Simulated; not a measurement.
# The substitutional impurity W_C in C (Fd-3m) at charge −1, part 2 of 2

How does the lattice of C (Fd-3m) respond to W_C at charge −1, and which states lie at the filling edge? The model is a cell of 128 host atoms with 1 C taken out and 1 W put in.

Plane-wave PAW DFT, PBEsol; relaxation and single points of a defect supercell at fixed charge in a uniform background.

So far: The structure; Geometry, PBEsol.

### 3. Single point

Level of this step: plane-wave PAW DFT, PBEsol; single point of a charged defect supercell on the structure relaxed with PBEsol; PAW set soft_1.

Defect states can disperse in a cell of this size, so the energy is taken again at a 2×2×2 shifted mesh, on the relaxed structure. This run also reports how far each state near the gap is spread, and the spin density at the nuclei.

The sampling is now a 2×2×2 shifted mesh.

qm1_M1.point/input.yaml reads:

```yaml
crystal:
  checkpoint: "../qm1_M1.relax.run"
  host: checkpoint
total_charge: -1
basis:
  ecutwfc: 420
  xc_grid: 2
hamiltonian:
  xc: pbesol
  pseudopotentials: { kind: paw, paw: { folder: soft_1 }, xc_functional: pbe }
kpoints:
  mp_grid: { grid: [2, 2, 2], shift: [0.5, 0.5, 0.5] }
magnetization:
  spin_polarized: true
  initial_magnetization: 1
  spin_locking: { lock_magnetization: hard }
scf:
  occupations: { method: fermi_dirac, width: 0.01 }
  max_iter: 100
output:
  forces: true
  eigenvalues: true
  charged_corrections:
    epsilon: 5.87
    static_epsilon: 5.87
    defect_position: [0.5, 0.5, 0.5]
  eigenstates: { localisation: true }
  populations: true
  efg: {}
checkpoint:
  read: "../qm1_M1.relax.run"
  write: "../qm1_M1.point.run"
  compress: false
  write_wavefunctions: false
  write_every: 100000
```

The run is started by

```console
> dft run input.yaml --threads 4 --pin off --max-ram 7536MiB --backend cpu --events-out ev --progress --plain --runs-dir out
```

Numbers of over 12 decimals in the logs are rounded to 6 here.

Output:

```text
[...]
crystal.checkpoint: the structure is that of <dir>, a `relax` run, at its step 9: its result, under pbesol at a charge of -1 e; 128 atoms read, 0 with a starting moment; crystal.structure_sha256 for this input is
W: output.efg is read without spin–orbit coupling, which moves field gradients at and beside such atoms by some per cent and up to a factor of two; PAW files take it under magnetization.noncollinear and magnetization.spin_orbit
[...]
Crystal: 128 atoms, lattice volume = 718.100 Å³
Basis set: ecut = 420 eV, 14163 PW (Γ), exchange–correlation on 144×144×144 points (8 copies of the dense FFT grid, shifted against one another)
Bands: 390, of which v1, the nominal top of the filled ones, is band 262 counted from 1 (261 counted from 0)
Symmetry: 1 space group operations
[...]
k-points: 4 of 8 (time reversal used)
[...]
Stability of the state it starts from, as read at its close in the collinear treatment: not read negative (Ritz values of 1 − χ₀K, real part plus size of imaginary part, from 0.69 to 1.6, by its mixing steps under no symmetry); [...]
Starting moments: Σ|m| = 1 μB on 128 of 128 sites; this step starts from the density that it was given
[...]
iter 1 solved again at ethr=1.76e-5 eV; its pass at ethr=3.10e-3 eV (dr2=9.23e-2 eV) is discarded
[...]
SCF iter   8: F=-41553.527496 eV  HF=-41553.527496 eV  |F-HF|=3.36e-9  |Δ(HF+E_count)|=   1.04e-8  Δρ=5.76e-7 (↑5.30e-7 ↓5.76e-7)  dr2=7.73e-9  dr2_m=1.20e-10  M=1.000 μB ∫|m|=1.106 μB  ethr=1.91e-11  ⟨swp⟩=10.5  Hψ=13571  notcnv=0
SCF 1 converged in 8 iterations: F = -41553.527496 eV  dr2 = 7.73e-9
[...]
SCF converged after 8 iterations
[...]
Magnetization: 1.0000 μB (262.0000 up, 261.0000 down)
Absolute magnetization: 1.1064 μB (∫|ρ↑−ρ↓|, with the PAW one-centre terms)
[...]
Per-site moments (μB) at R_I (Å): [(-1.707089155269649e-5, 0.634473), (-5.3355190687803506e-5, 0.634021), (-8.552995893834481e-5, 0.634026), [... 125 left out ...]
Free energy (F): -41553.527496 eV
[...]
Internal energy: -41553.525418 eV  (E = F + TS)
E sigma→0 (E₀):  -41553.526457 eV
Entropy (-TS):   -0.002078 eV (-0.016 meV/atom)
Fermi energy:    17.231382 (↑ 17.563181, ↓ 17.231382) eV
[...]
--- Forces (eV/Å), atoms counted from 1 ---
  atom   1  C      0.03108205     0.03168808     0.03117725
  atom   2  C     -0.03257873    -0.02492045    -0.03227401
  [... 51 atoms left out ...]
  atom  54  C     -0.11289996    -0.05861635     0.11728061
  atom  55  C      0.31723181    -0.14593926    -0.20093443
  [... 21 atoms left out ...]
  atom  77  C     -0.09889403     0.16850603    -0.09844684
  atom  78  C     -0.01108827    -0.21608371    -0.01418229
  atom  79  C     -0.06078663     0.12266766    -0.03354060
  [... 4 atoms left out ...]
  atom  84  C      0.11594858    -0.06267543    -0.11210692
  atom  85  W      0.01719060     0.23176431     0.02127153
  atom  86  C     -0.10906847    -0.05192201    -0.10858891
  [... 6 atoms left out ...]
  atom  93  C      0.19107258     0.04429781     0.18958015
  [... 21 atoms left out ...]
  atom 115  C     -0.20093879    -0.14420613     0.31636307
  [... 13 atoms left out ...]
  max |Σ_I F_I| component: 3.81e-5 eV/Å
--- PAW observables at the nuclei: V_zz in 10²¹ V/m², potentials from the cell's mean, atoms counted from 1 ---
  [... 106 lines on atoms farther from the defect left out ...]
  atom  54  C  V_zz =    -4.718529   η = 0.0133   by run symmetry: allowed
            electrostatic potential = -421.904824 V   contact ρ = 859.908411 e/Å³   contact ρ_s (e/Å³): all electrons -0.060418, valence -0.071493
  atom  55  C  V_zz =    -0.722178   η = 0.0713   by run symmetry: allowed
[...]
atom  77  C  V_zz =    -0.719056   η = 0.0527   by run symmetry: allowed
[...]
atom  78  C  V_zz =    -4.653171   η = 0.0201   by run symmetry: allowed
[...]
atom  79  C  V_zz =    -0.800721   η = 0.1456   by run symmetry: allowed
[...]
atom  84  C  V_zz =    -4.716484   η = 0.0129   by run symmetry: allowed
[...]
atom  85  W  V_zz =    +4.916202   η = 0.0060   by run symmetry: allowed
[...]
atom  86  C  V_zz =    -4.684247   η = 0.0161   by run symmetry: allowed
[...]
atom  93  C  V_zz =    -0.735662   η = 0.0417   by run symmetry: allowed
[...]
atom 115  C  V_zz =    -0.722389   η = 0.0714   by run symmetry: allowed
[...]
--- Charged-cell corrections in eV (Makov–Payne, q = -1.000 e, ε = 5.870) ---
[...]
E_corr1          = +0.395605  (monopole, q²α_M/2εL)
[...]
--- Band table (eV; the first three rows and the last of 8) ---
[...]
[... further k-points left out ...]
--- Löwdin populations: 128 sites ---
  site symbol       q [e]    m [muB]
     0      C      3.9923    -0.0000
     1      C      3.9927    -0.0001
  [... 51 atoms left out ...]
    53      C      4.1388    -0.0134
    54      C      3.9977     0.0174
  [... 21 atoms left out ...]
    76      C      3.9972     0.0183
    77      C      4.1407    -0.0141
    78      C      4.0010     0.0128
  [... 4 atoms left out ...]
    83      C      4.1388    -0.0134
    84      W     13.5366     0.8422
    85      C      4.1392    -0.0139
  [... 6 atoms left out ...]
    92      C      3.9980     0.0177
  [... 21 atoms left out ...]
   114      C      3.9976     0.0174
  [... 13 atoms left out ...]
  spilling = 0.003404 (of n_electrons = 523.000000)
```

The job ended after 3.7 min (4 threads of Arm Neoverse V2, shared host; peak memory 5.6 GiB).

Reading the cycles: dr2 is the Hartree energy of the density residual (eV), the measure of convergence; HF is the Harris–Foulkes estimate of the energy, which meets the free energy F at convergence.

Under PBEsol at a 2×2×2 shifted mesh the largest force component on this structure is 0.32 eV/Å, so it isn't at rest in these settings.

From eigenstates.tsv, first k-point; energies on the run's zero. The participation number counts the atoms that a state is spread over, of 128; bands count from 0.

| spin | band | energy (eV) | occupation | participation | largest share on | share |
| --- | --- | --- | --- | --- | --- | --- |
| down | 256 | 13.323 | 1.00 | 46.8 | C78 | 0.10 |
| down | 257 | 13.736 | 1.00 | 10.9 | C86 | 0.24 |
| down | 258 | 13.858 | 1.00 | 23.1 | W85 | 0.13 |
| down | 259 | 13.873 | 1.00 | 24.0 | W85 | 0.14 |
| down | 260 | 17.109 | 1.00 | 4.6 | W85 | 0.46 |
| down | 261 | 17.178 | 0.99 | 4.6 | W85 | 0.45 |
| down | 262 | 18.344 | 0.00 | 111.3 | W85 | 0.02 |
| down | 263 | 18.355 | 0.00 | 112.6 | W85 | 0.02 |
| down | 264 | 18.401 | 0.00 | 107.4 | W85 | 0.02 |
| down | 265 | 18.441 | 0.00 | 122.0 | C10 | 0.01 |
| down | 266 | 18.449 | 0.00 | 108.7 | W85 | 0.02 |
| up | 256 | 13.290 | 1.00 | 38.2 | C78 | 0.11 |
| up | 257 | 13.664 | 1.00 | 11.4 | C86 | 0.23 |
| up | 258 | 13.802 | 1.00 | 29.1 | W85 | 0.12 |
| up | 259 | 13.813 | 1.00 | 29.7 | W85 | 0.12 |
| up | 260 | 16.581 | 1.00 | 3.9 | W85 | 0.50 |
| up | 261 | 16.678 | 1.00 | 4.0 | W85 | 0.49 |
| up | 262 | 18.328 | 0.00 | 110.7 | W85 | 0.02 |
| up | 263 | 18.340 | 0.00 | 111.7 | W85 | 0.02 |
| up | 264 | 18.385 | 0.00 | 100.2 | W85 | 0.03 |
| up | 265 | 18.430 | 0.00 | 116.5 | W85 | 0.01 |
| up | 266 | 18.436 | 0.00 | 120.5 | C10 | 0.01 |

Valence electrons by atom (Löwdin), nearest atoms first, with the excess over far atoms of the same element, which can also hold differences between inequivalent host sites (the log counts sites from 0):

| atom | distance from the centre (Å) | electrons | excess |
| --- | --- | --- | --- |
| W85 | 0.01 | 13.537 | - |
| C78 | 1.84 | 4.141 | 0.148 |
| C86 | 1.86 | 4.139 | 0.146 |
| C54 | 1.86 | 4.139 | 0.146 |
| C84 | 1.86 | 4.139 | 0.146 |
| C55 | 2.56 | 3.998 | 0.005 |
| C115 | 2.56 | 3.998 | 0.005 |
| C77 | 2.56 | 3.997 | 0.004 |

The largest moments in the atoms' spheres: W85 0.29, C77 0.01, C93 0.01, C55 0.01, C115 0.01, C61 0.01 μB.

Contact couplings A = (2/3) μ0 ge μB gN μN ρs / (2S h), for each element's most abundant magnetic isotope:

| atom | isotope | distance from the centre (Å) | contact spin density (e/Å³) | A (MHz) |
| --- | --- | --- | --- | --- |
| W85 | 183W | 0.01 | -1.66 | -46.5 |
| C93 | 13C | 2.56 | 0.215 | 35.8 |
| C77 | 13C | 2.56 | 0.213 | 35.6 |
| C115 | 13C | 2.56 | 0.193 | 32.1 |
| C55 | 13C | 2.56 | 0.193 | 32.1 |
| C87 | 13C | 2.58 | 0.130 | 21.7 |
| C117 | 13C | 2.58 | 0.130 | 21.6 |
| C83 | 13C | 2.59 | 0.129 | 21.6 |
| C53 | 13C | 2.59 | 0.129 | 21.5 |
| C61 | 13C | 2.58 | 0.116 | 19.4 |

From the caveats of place-levels on the PBEsol run of this state at a 2×2×2 shifted mesh, each cut to its opening words:

- charge −1 (1 μB): its alignment with the host at atomic sites is doubtful: the mean over the far sites moves by +0.0635 eV from their farther parts to their nearer, more than [...]

### 4. Outcome

| Property | Result |
| --- | --- |
| charge | −1 |
| total moment | 1.00 μB, locked in the input |
| energy gained in the first finished relaxation of this state as set up | 21.42 eV, from the randomly displaced start |
| largest displacement from the ideal sites | 0.32 Å |
| neighbours of W85 | C 1.85, C 1.85, C 1.85, C 1.86, C 2.55, C 2.56, C 2.56, C 2.57, C 2.57, C 2.57, C 2.58, C 2.58, C 2.58, C 2.58 Å |
| correction by place-levels, image charge and alignment (PBEsol) | -0.03 eV |
| move of W85 off its site | 0.02 Å |
| states at the filling edge | filled in part |

**Reading.** At charge −1 the cell relaxes by 21.42 eV from its start (a figure that depends in part on that start) in its first finished relaxation; after the last one (PBEsol) atoms stand up to 0.32 Å from the ideal sites. place-levels (PBEsol) holds charge −1 at 1 μB, and puts (0/−1) at 3.37 eV above the valence top, with a gap of 4.02 eV. The energy fell by 21.423 eV from the randomly displaced start; against the sites as typed, C86 ends farthest off, by 0.32 Å, once the mean shift is taken out. Against a neutral run at the same places, place-levels reads the difference in charge as narrow (1.05 Å where it is widest against the cell, wide from 1.42 Å); the carrier so read can be that of either run. Under PBEsol at a 2×2×2 shifted mesh, some levels at the filling edge are filled in part, under a smearing of 0.01 eV. Keep in mind: PBEsol makes the gap too small and tends to spread out bound carriers; spin–orbit coupling, which can matter with heavy atoms, is left out; force components of up to 0.32 eV/Å remain in a run at the final settings.

[Logs are printed without paths, hosts, clocks, repeated set-up lines and the standing remarks that a program may print on its own settings, such as how far it seeks lower states.]

[Hosts, paths, dates, database ids (printed as entryN), source tags and the programs' standing remarks are cut or masked in the printed files.]

[A defect's name tells the site on which it was built; relaxed atoms can leave that site.]

[For some hosts the program warned that the k-mesh of the response run may be too coarse for force constants and the static dielectric constant; such warnings are not shown here.]
